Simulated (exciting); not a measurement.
## Electron–core-hole interaction in the Ti L₂,₃ spectrum of BaTiO3

How far do the exchange and direct terms reshape the Ti L₂,₃ edge of BaTiO3?

Method: X-ray absorption, core-level Bethe-Salpeter equation, exchange and statically screened direct term, Tamm-Dancoff, all-electron LAPW+lo LDA, spinor conduction states, in exciting sodium.

This is a report of a sequence of runs, with most program output left out.

## 1. The structure

Symmetry: P4/mmm, No. 123, tetragonal system. Conventional cell: a = 4.000 Å, b = 4.000 Å, c = 4.018 Å, α = 90.00°, β = 90.00°, γ = 90.00°. Nearest to Ba lie 12 O at 2.83 Å. Nearest to Ti lie 6 O at 2.00 to 2.01 Å. Nearest to O lie 2 Ti at 2.00 Å and 4 Ba at 2.83 Å. Nearest to O lie 2 Ti at 2.01 Å and 4 Ba at 2.83 Å. Farther neighbours and most contacts between anions are not listed.

Coordinates:

```xyz
5
Lattice="3.9998 0.0000 0.0000 0.0000 3.9998 0.0000 0.0000 0.0000 4.0180" Properties=species:S:1:pos:R:3 pbc="T T T"
Ba    0.0000    0.0000    0.0000
Ti    1.9999    1.9999    2.0090
O     0.0000    1.9999    2.0090
O     1.9999    0.0000    2.0090
O     1.9999    1.9999    0.0000
```

Differences between curves are given as r.m.s. difference over r.m.s. height.

## 2. The self-consistent potential

The species files are the program's own, with muffin-tin radii set in the input.

Input file input.xml:

```
<input>
  <title>BaTiO3</title>
  <structure speciespath="." autormt="false" epslat="1.0e-5">
    <crystal>
      <basevect>7.5585265519 0.0000000000 0.0000000000</basevect>
      <basevect>0.0000000000 7.5585265519 0.0000000000</basevect>
      <basevect>0.0000000000 0.0000000000 7.5929195674</basevect>
    </crystal>
    <species speciesfile="Ba.xml" rmt="2.338">
      <atom coord="0.0000000000 0.0000000000 0.0000000000"/>
    </species>
    <species speciesfile="Ti.xml" rmt="2.125">
      <atom coord="0.5000000000 0.5000000000 0.5000000000"/>
    </species>
    <species speciesfile="O.xml" rmt="1.541">
      <atom coord="0.0000000000 0.5000000000 0.5000000000"/>
      <atom coord="0.5000000000 0.0000000000 0.5000000000"/>
      <atom coord="0.5000000000 0.5000000000 0.0000000000"/>
    </species>
  </structure>
  <groundstate do="fromscratch" xctype="LDA_PW" ngridk="4 4 4" rgkmax="7" gmaxvr="15" nempty="8" swidth="0.001" maxscl="100" epsengy="1e-5">
    <spin spinorb="true"/>
  </groundstate>
</input>
```

Started as:

```sh
> OMP_NUM_THREADS=1 mpirun -n 8 exciting
```

Elapsed: 2.3 min, on 8 MPI ranks of Arm Neoverse V1, shared host.

The warnings file holds hints only, no warning.

The mesh shows a gap of 1.67 eV. Core levels (Dirac, from the valence top):

| atom | level | energy (eV) |
| --- | --- | --- |
| Ti | 1s1/2 | -4849.1 |
| Ti | 2s1/2 | -529.8 |
| Ti | 2p1/2 | -442.1 |
| Ti | 2p3/2 | -436.3 |

## 3. A richer basis for the empty states

Each species file gets more local orbitals, built from u and its energy derivative at 0.15 Ha and u at 0.9 Ha.

input.xml is that of step 2.

Input file SPECIES.xml, added lines:

```
<lo l="L">  <!-- L = 0, 1, 2, and 3 from Cs on -->
  <wf matchingOrder="0" trialEnergy="0.1500" searchE="false"/>
  <wf matchingOrder="1" trialEnergy="0.1500" searchE="false"/>
  <wf matchingOrder="0" trialEnergy="0.9000" searchE="false"/>
</lo>
```

Started as:

```sh
> OMP_NUM_THREADS=1 mpirun -n 8 exciting
```

It took 11 min on 8 MPI ranks.

The run was cut off at its time limit.

## 4. Screening, kernels and BSE for Ti atom 2

The absorber has 6 O at 2.00 Å (octahedral, site symmetry 4/mmm).

input.xml, as its differences from that of step 3:

```diff
@@ -20,5 +20,21 @@
   </structure>
-  <groundstate do="fromscratch" xctype="LDA_PW" ngridk="4 4 4" rgkmax="7" gmaxvr="15" nempty="8" swidth="0.001" maxscl="100" epsengy="1e-5">
+  <groundstate do="skip" xctype="LDA_PW" ngridk="4 4 4" rgkmax="7" gmaxvr="15" nempty="8" swidth="0.001" maxscl="100" epsengy="1e-5">
     <spin spinorb="true"/>
   </groundstate>
+  <xs xstype="BSE" ngridk="2 2 2" ngridq="2 2 2" vkloff="0.097 0.273 0.493" rgkmax="7" nempty="12" gqmax="4.5" lmaxapwwf="5" lmaxemat="3" broad="0.00919" tevout="true">
+    <energywindow intv="15.655 16.822" points="381"/>
+    <screening screentype="full" nempty="65"/>
+    <BSE xas="true" xasspecies="2" xasatom="1" xasedge="L23" bsetype="singlet" nstlxas="1 16"/>
+    <qpointset>
+      <qpoint>0 0 0</qpoint>
+    </qpointset>
+    <plan>
+      <doonly task="xsgeneigvec"/>
+      <doonly task="writepmatxs"/>
+      <doonly task="scrgeneigvec"/>
+      <doonly task="scrwritepmat"/>
+      <doonly task="screen"/>
+      <doonly task="scrcoulint"/>
+    </plan>
+  </xs>
 </input>
```

Input file input.xml for the exchange start (cutoff and plan only):

```
  gqmax="4.9"
  <plan>
    <doonly task="exccoulint"/>
  </plan>
```

Input file input.xml for the last start (plan only):

```
  <plan>
    <doonly task="bse"/>
  </plan>
```

Started as:

```sh
> OMP_NUM_THREADS=1 mpirun -n 8 exciting
> OMP_NUM_THREADS=1 mpirun -n 8 exciting
> OMP_NUM_THREADS=8 exciting
```

Run time: 34 min. Hardware: 8 MPI ranks.

WARNINGS.OUT says: Warning(modbse): BSE calculation of spin-unpolarized systems is experimental.

Wall time by task: xsgeneigvec 10 s, writepmatxs 5.7 s, scrgeneigvec 7.7 s, scrwritepmat 3.8 s, screen 87 s, scrcoulint 24 s, exccoulint 32 min, bse 1.5 s.

The Ti L₂,₃ spectrum of Ti atom 2 (energy from the Kohn–Sham onset, core level to the lowest empty state found on the meshes used, 437.99 eV; the ground-state mesh sets it, and the shifted mesh has its lowest transition 0.47 eV above it; Im ε scaled to the maximum of the singlet run; cut below the end of the band set):

| E (eV) | isotropic | ε ⊥ c | ε ∥ c |
| --- | --- | --- | --- |
| -4.50 | 0.01 | 0.01 | 0.01 |
| -4.25 | 0.02 | 0.02 | 0.02 |
| -4.00 | 0.02 | 0.02 | 0.02 |
| -3.75 | 0.03 | 0.03 | 0.03 |
| -3.50 | 0.04 | 0.04 | 0.04 |
| -3.25 | 0.05 | 0.05 | 0.05 |
| -3.00 | 0.09 | 0.09 | 0.08 |
| -2.75 | 0.16 | 0.17 | 0.15 |
| -2.50 | 0.31 | 0.32 | 0.29 |
| -2.25 | 0.58 | 0.57 | 0.61 |
| -2.00 | 0.36 | 0.32 | 0.44 |
| -1.75 | 0.18 | 0.17 | 0.20 |
| -1.50 | 0.14 | 0.14 | 0.13 |
| -1.25 | 0.17 | 0.19 | 0.14 |
| -1.00 | 0.26 | 0.31 | 0.16 |
| -0.75 | 0.42 | 0.53 | 0.21 |
| -0.50 | 0.68 | 0.83 | 0.37 |
| -0.25 | 0.93 | 0.96 | 0.88 |
| 0.00 | 0.91 | 0.72 | 1.31 |
| 0.25 | 0.47 | 0.40 | 0.62 |
| 0.50 | 0.26 | 0.22 | 0.34 |
| 0.75 | 0.16 | 0.14 | 0.20 |
| 1.00 | 0.10 | 0.09 | 0.12 |
| 1.25 | 0.07 | 0.07 | 0.08 |
| 1.50 | 0.06 | 0.06 | 0.06 |
| 1.75 | 0.06 | 0.05 | 0.06 |
| 2.00 | 0.06 | 0.06 | 0.06 |
| 2.25 | 0.07 | 0.07 | 0.06 |
| 2.50 | 0.08 | 0.08 | 0.08 |
| 2.75 | 0.12 | 0.13 | 0.12 |
| 3.00 | 0.23 | 0.24 | 0.21 |
| 3.25 | 0.52 | 0.54 | 0.50 |
| 3.50 | 0.75 | 0.70 | 0.85 |
| 3.75 | 0.42 | 0.42 | 0.43 |
| 4.00 | 0.22 | 0.23 | 0.21 |
| 4.25 | 0.18 | 0.19 | 0.15 |
| 4.50 | 0.23 | 0.26 | 0.16 |
| 4.75 | 0.39 | 0.49 | 0.20 |
| 5.00 | 0.60 | 0.76 | 0.29 |
| 5.25 | 0.77 | 0.83 | 0.66 |
| 5.50 | 0.79 | 0.61 | 1.15 |
| 5.75 | 0.44 | 0.36 | 0.59 |

Maxima (height): -2.2 eV (0.59), -0.2 eV (1.00), 3.4 eV (0.76) and 5.4 eV (0.86).

The Hamiltonian has 768 rows. The lowest groups of eigenvalues and the brightest ones, on the scale above (the program counts from the shifted mesh's onset, 0.47 eV higher). Core spinors bring spin-forbidden partners, so dark means forbidden by spin or by symmetry, and the shifted mesh splits states that symmetry would keep together:

| energy (eV) | states within 10 meV | relative strength |
| --- | --- | --- |
| -2.951 | 1 | dark |
| -2.904 | 1 | 0.0072 |
| -2.857 | 1 | 0.014 |
| -2.846 | 1 | 0.015 |
| -2.787 | 4 | 0.0014 |
| -2.772 | 3 | 0.0031 |
| -2.252 | 1 | 0.43 |
| -0.412 | 1 | 0.85 |
| -0.192 | 1 | 0.79 |
| -0.065 | 1 | 1.00 |
| 3.468 | 1 | 0.61 |
| 4.959 | 1 | 0.55 |
| 5.374 | 1 | 0.77 |
| 5.475 | 1 | 0.94 |

## 5. Independent particles

input.xml, as its differences from that of step 4:

```diff
@@ -26,3 +26,3 @@
     <screening screentype="full" nempty="65"/>
-    <BSE xas="true" xasspecies="2" xasatom="1" xasedge="L23" bsetype="singlet" nstlxas="1 16"/>
+    <BSE xas="true" xasspecies="2" xasatom="1" xasedge="L23" bsetype="IP" nstlxas="1 16"/>
     <qpointset>
@@ -31,8 +31,3 @@
     <plan>
-      <doonly task="xsgeneigvec"/>
-      <doonly task="writepmatxs"/>
-      <doonly task="scrgeneigvec"/>
-      <doonly task="scrwritepmat"/>
-      <doonly task="screen"/>
-      <doonly task="scrcoulint"/>
+      <doonly task="bse"/>
     </plan>
```

Started as:

```sh
> OMP_NUM_THREADS=8 exciting
```

Wall time 3 s (8 threads).

Maxima (height): 1.1 eV (0.61), 1.9 eV (0.79), 2.7 eV (0.38), 3.5 eV (0.36) and 4.8 eV (0.34); 1 lower ones aren't listed. The spectrum differs from the singlet run by 94 % r.m.s. The highest maximum lies at 1.9 eV (0.79), against -0.2 eV (1.00).

## 6. Exchange alone

input.xml, as its differences from that of step 5:

```diff
@@ -26,3 +26,3 @@
     <screening screentype="full" nempty="65"/>
-    <BSE xas="true" xasspecies="2" xasatom="1" xasedge="L23" bsetype="IP" nstlxas="1 16"/>
+    <BSE xas="true" xasspecies="2" xasatom="1" xasedge="L23" bsetype="RPA" nstlxas="1 16"/>
     <qpointset>
```

Started as:

```sh
> OMP_NUM_THREADS=8 exciting
```

The job ended after 3 s (8 threads).

Maxima (height): 2.3 eV (0.40), 3.3 eV (0.34), 3.8 eV (0.34), 5.2 eV (0.37) and 5.8 eV (0.26); 1 lower ones aren't listed. Against the independent-particle run the r.m.s. difference is 59 %. The highest maximum lies at 2.3 eV (0.40), against 1.9 eV (0.79).

## 7. Direct term alone

input.xml, as its differences from that of step 6:

```diff
@@ -26,3 +26,3 @@
     <screening screentype="full" nempty="65"/>
-    <BSE xas="true" xasspecies="2" xasatom="1" xasedge="L23" bsetype="RPA" nstlxas="1 16"/>
+    <BSE xas="true" xasspecies="2" xasatom="1" xasedge="L23" bsetype="triplet" nstlxas="1 16"/>
     <qpointset>
```

Started as:

```sh
> OMP_NUM_THREADS=8 exciting
```

The job ended after 3 s (8 threads).

Maxima (height): -2.8 eV (1.52), -1.2 eV (0.78), 3.0 eV (0.73), 4.6 eV (0.34) and 5.0 eV (0.33). The spectrum differs from the singlet run by 105 % r.m.s. The highest maximum lies at -2.8 eV (1.52), against -0.2 eV (1.00).

## 8. Exchange cutoff

Changed against the first singlet run: cutoff of the exchange term (bohr⁻¹) from 4.9 to 2.5.

input.xml, as its differences from that of step 7:

```diff
@@ -23,6 +23,6 @@
   </groundstate>
-  <xs xstype="BSE" ngridk="2 2 2" ngridq="2 2 2" vkloff="0.097 0.273 0.493" rgkmax="7" nempty="12" gqmax="4.5" lmaxapwwf="5" lmaxemat="3" broad="0.00919" tevout="true">
+  <xs xstype="BSE" ngridk="2 2 2" ngridq="2 2 2" vkloff="0.097 0.273 0.493" rgkmax="7" nempty="12" gqmax="2.5" lmaxapwwf="5" lmaxemat="3" broad="0.00919" tevout="true">
     <energywindow intv="15.655 16.822" points="381"/>
     <screening screentype="full" nempty="65"/>
-    <BSE xas="true" xasspecies="2" xasatom="1" xasedge="L23" bsetype="triplet" nstlxas="1 16"/>
+    <BSE xas="true" xasspecies="2" xasatom="1" xasedge="L23" bsetype="singlet" nstlxas="1 16"/>
     <qpointset>
@@ -31,3 +31,3 @@
     <plan>
-      <doonly task="bse"/>
+      <doonly task="exccoulint"/>
     </plan>
```

Input file input.xml for the last start (plan only):

```
  <plan>
    <doonly task="bse"/>
  </plan>
```

Started as:

```sh
> OMP_NUM_THREADS=1 mpirun -n 8 exciting
> OMP_NUM_THREADS=8 exciting
```

Elapsed: 4.7 min, on 8 MPI ranks.

These settings are cheaper. The spectrum differs from the singlet run by 80 % r.m.s. Moving the earlier curve by -0.4 eV leaves 48 %. The highest maximum lies at -2.6 eV (1.16), against -0.2 eV (1.00). The exchange integrals of a compact core orbital build up only at large G.

| E (eV) | first run | this run |
| --- | --- | --- |
| -5.25 | 0.01 | 0.02 |
| -5.00 | 0.01 | 0.02 |
| -4.75 | 0.01 | 0.03 |
| -4.50 | 0.01 | 0.03 |
| -4.25 | 0.02 | 0.04 |
| -4.00 | 0.02 | 0.05 |
| -3.75 | 0.03 | 0.07 |
| -3.50 | 0.04 | 0.12 |
| -3.25 | 0.05 | 0.21 |
| -3.00 | 0.09 | 0.46 |
| -2.75 | 0.16 | 0.93 |
| -2.50 | 0.31 | 1.11 |
| -2.25 | 0.58 | 0.56 |
| -2.00 | 0.36 | 0.29 |
| -1.75 | 0.18 | 0.23 |
| -1.50 | 0.14 | 0.30 |
| -1.25 | 0.17 | 0.57 |
| -1.00 | 0.26 | 0.82 |
| -0.75 | 0.42 | 0.81 |
| -0.50 | 0.68 | 0.79 |
| -0.25 | 0.93 | 0.37 |
| 0.00 | 0.91 | 0.21 |
| 0.25 | 0.47 | 0.13 |
| 0.50 | 0.26 | 0.10 |
| 0.75 | 0.16 | 0.08 |
| 1.00 | 0.10 | 0.06 |
| 1.25 | 0.07 | 0.05 |
| 1.50 | 0.06 | 0.05 |
| 1.75 | 0.06 | 0.05 |
| 2.00 | 0.06 | 0.06 |
| 2.25 | 0.07 | 0.08 |
| 2.50 | 0.08 | 0.13 |
| 2.75 | 0.12 | 0.26 |
| 3.00 | 0.23 | 0.62 |
| 3.25 | 0.52 | 0.67 |
| 3.50 | 0.75 | 0.33 |
| 3.75 | 0.42 | 0.18 |
| 4.00 | 0.22 | 0.14 |
| 4.25 | 0.18 | 0.16 |
| 4.50 | 0.23 | 0.30 |
| 4.75 | 0.39 | 0.40 |
| 5.00 | 0.60 | 0.41 |
| 5.25 | 0.77 | 0.37 |
| 5.50 | 0.79 | 0.17 |
| 5.75 | 0.44 | 0.10 |

## 9. From independent particles to the full kernel

| level | curve passes 0.15 (eV) | highest maximum (eV) | its height |
| --- | --- | --- | --- |
| IP | 0.3 | 1.9 | 0.79 |
| RPA | 1.7 | 2.3 | 0.40 |
| direct only | -3.7 | -2.8 | 1.52 |
| singlet | -2.7 | -0.2 | 1.00 |

| E (eV) | IP | RPA | direct only | singlet |
| --- | --- | --- | --- | --- |
| -5.25 | 0.00 | 0.00 | 0.02 | 0.01 |
| -5.00 | 0.00 | 0.00 | 0.03 | 0.01 |
| -4.75 | 0.00 | 0.00 | 0.04 | 0.01 |
| -4.50 | 0.00 | 0.00 | 0.05 | 0.01 |
| -4.25 | 0.00 | 0.00 | 0.06 | 0.02 |
| -4.00 | 0.01 | 0.00 | 0.09 | 0.02 |
| -3.75 | 0.01 | 0.00 | 0.14 | 0.03 |
| -3.50 | 0.01 | 0.00 | 0.24 | 0.04 |
| -3.25 | 0.01 | 0.00 | 0.53 | 0.05 |
| -3.00 | 0.01 | 0.00 | 1.26 | 0.09 |
| -2.75 | 0.01 | 0.00 | 1.41 | 0.16 |
| -2.50 | 0.01 | 0.00 | 0.79 | 0.31 |
| -2.25 | 0.01 | 0.01 | 0.38 | 0.58 |
| -2.00 | 0.01 | 0.01 | 0.25 | 0.36 |
| -1.75 | 0.01 | 0.01 | 0.25 | 0.18 |
| -1.50 | 0.02 | 0.01 | 0.41 | 0.14 |
| -1.25 | 0.02 | 0.01 | 0.76 | 0.17 |
| -1.00 | 0.02 | 0.01 | 0.70 | 0.26 |
| -0.75 | 0.03 | 0.01 | 0.68 | 0.42 |
| -0.50 | 0.04 | 0.01 | 0.40 | 0.68 |
| -0.25 | 0.05 | 0.02 | 0.20 | 0.93 |
| 0.00 | 0.08 | 0.02 | 0.13 | 0.91 |
| 0.25 | 0.15 | 0.04 | 0.09 | 0.47 |
| 0.50 | 0.25 | 0.06 | 0.08 | 0.26 |
| 0.75 | 0.32 | 0.07 | 0.06 | 0.16 |
| 1.00 | 0.57 | 0.10 | 0.05 | 0.10 |
| 1.25 | 0.55 | 0.15 | 0.04 | 0.07 |
| 1.50 | 0.55 | 0.14 | 0.04 | 0.06 |
| 1.75 | 0.73 | 0.16 | 0.05 | 0.06 |
| 2.00 | 0.75 | 0.25 | 0.07 | 0.06 |
| 2.25 | 0.52 | 0.38 | 0.09 | 0.07 |
| 2.50 | 0.37 | 0.33 | 0.16 | 0.08 |
| 2.75 | 0.38 | 0.28 | 0.36 | 0.12 |
| 3.00 | 0.36 | 0.29 | 0.72 | 0.23 |
| 3.25 | 0.30 | 0.34 | 0.44 | 0.52 |
| 3.50 | 0.36 | 0.32 | 0.21 | 0.75 |
| 3.75 | 0.31 | 0.33 | 0.13 | 0.42 |
| 4.00 | 0.19 | 0.26 | 0.11 | 0.22 |
| 4.25 | 0.19 | 0.17 | 0.15 | 0.18 |
| 4.50 | 0.28 | 0.19 | 0.29 | 0.23 |
| 4.75 | 0.33 | 0.24 | 0.31 | 0.39 |
| 5.00 | 0.33 | 0.34 | 0.33 | 0.60 |
| 5.25 | 0.24 | 0.36 | 0.22 | 0.77 |
| 5.50 | 0.21 | 0.25 | 0.11 | 0.79 |
| 5.75 | 0.23 | 0.26 | 0.07 | 0.44 |

## 10. Outcome

| Property | Result |
| --- | --- |
| absorber and edge | Ti L₂,₃, atom 2 |
| surroundings | 6 O at 2.00 Å (octahedral, site symmetry 4/mmm) |
| first bright state | -2.25 eV from the Kohn–Sham onset, on this mesh |
| highest maximum | -0.2 eV |
| cost of the BSE run | 34 min on 8 MPI ranks of Arm Neoverse V1, shared host; the last task ran on as many threads |

In words: Is a core exciton bound? Yes on this mesh: the first bright state (over 5 % of the brightest) lies at -2.25 eV from the Kohn–Sham onset and at -2.72 eV from the lowest bare transition of its own mesh; weaker or dark states reach down to -2.95 eV. Lowering the exchange cutoff to 2.5 bohr⁻¹ changes the spectrum by 80 % r.m.s. Exchange alone changes the independent-particle spectrum by 59 % r.m.s. Leaving exchange out of the full kernel changes the spectrum by 105 % r.m.s. Binding energies aren't converged on 8 k points, and the weak maxima beyond the white lines are largely noise of the mesh. The multiplet shape isn't converged in the kernel cutoffs, and the cutoff of the direct term wasn't varied. Measured L₃ and L₂ lines of such d⁰ ions are about equally strong. The zero comes from the unshifted 4×4×4 ground-state mesh; it is exact only where the band minimum lies on that mesh. The Kohn–Sham onset, 438 eV, is no photon energy (tabulated edge of the element: 453.8 eV): the scale needs a rigid shift. No quasiparticle correction widens the gap or stretches the bands. Charge-transfer satellites and vibrations lie outside this two-particle theory. The structure is a published determination, not relaxed.

[Logs are printed without paths, hosts, clocks, repeated set-up lines and the standing remarks that a program may print on its own settings, such as how far it seeks lower states.]

[Hosts, paths, dates, database ids (printed as entryN), source tags and the programs' standing remarks are cut or masked in the printed files.]
